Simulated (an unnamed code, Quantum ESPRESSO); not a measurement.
# WSi2 (001), C11b: biaxial strain and the free axis

A thin film takes the in-plane lattice of its substrate and is free along the normal. How do the free axis and the stress follow the misfit? The strained cell has c along the film normal; unstrained it is a = 3.2018 Å, b = 3.2018 Å, c = 7.8129 Å, α = 90.00°, β = 90.00°, γ = 90.00°, with 6 atoms.

Calculated with Quantum ESPRESSO 7.5, PBEsol, GBRV 1.5 ultrasoft potentials, cutoff 680 eV, Fermi–Dirac smearing 0.05 eV, k-mesh 14×14×6, no spin polarisation, no spin-orbit coupling.

Relaxed positions at 0 %:

```
atom       x       y       z
   W  0.0000  0.0000  0.0000
   W  0.5000  0.5000  0.5000
  Si  0.0000  0.0000  0.3345
  Si  0.0000  0.0000  0.6655
  Si  0.5000  0.5000  0.8345
  Si  0.5000  0.5000  0.1655
```

```csv
ε∥ (%),a (Å),c (Å),ε⊥ (%),"σ (GPa, tension positive)"
−3,3.1057,7.9145,1.301,−17.76
−1,3.1698,7.8427,0.382,−5.57
0,3.2018,7.8129,0.000,−0.01
1,3.2338,7.7865,−0.338,5.14
2,3.2658,7.7621,−0.650,9.86
3,3.2978,7.7393,−0.943,14.16
```

**Question.** A film of this kind shows the reflection with d = c/6 at 2θ = 71.860° (Cu Kα1, λ = 1.5406 Å). What are its in-plane strain and stress?

Least squares with y = y0 + y1 ε + y2 ε² (ε in %) gives ε⊥ = 0.004 + (−0.3715) ε + (0.0197) ε² and σ = −0.01 + (5.325) ε + (−0.198) ε² GPa. The linear terms put the ratio of free to applied strain at −0.372 and the biaxial modulus at 532 GPa.

Bragg's law gives c = 6λ/(2 sin θ) = 7.8763 Å, so ε⊥ = 0.812 %. Solving the quadratic for the root near zero gives ε∥ = −1.97 % and σ = −11.27 GPa. The run was made at −2 % and its stress is −11.50 GPa.

With c as the unique axis, zero normal stress gives ε⊥/ε∥ = −2C13/C33 for relaxed atoms, so 2C13/C33 is about 0.37.

The negative ε² term means that the crystal stiffens in compression and softens in tension.

The same fit over all rows at other levels or in other programs gives the strain ratio = −0.369 with PBEsol (unnamed code) and −0.365 with PBEsol (Quantum ESPRESSO, PseudoDojo).

Measured cost of this study's runs, whether or not they are used above (cell relaxation, PBEsol, Si2W), on shared hosts:

| program | atoms | k-mesh | cutoff | hardware | runs | wall time |
| --- | --- | --- | --- | --- | --- | --- |
| unnamed code | 3 | 19×19×19 | 600 eV | 4 threads of Arm Neoverse V2 | 1 | 24 s |
| unnamed code | 6 | 14×14×6 | 600 eV | 4 threads of Arm Neoverse V2 | 7 | 13 to 31 s each |

[Logs are printed without paths, hosts, clocks, repeated set-up lines and the standing remarks that a program may print on its own settings, such as how far it seeks lower states.]
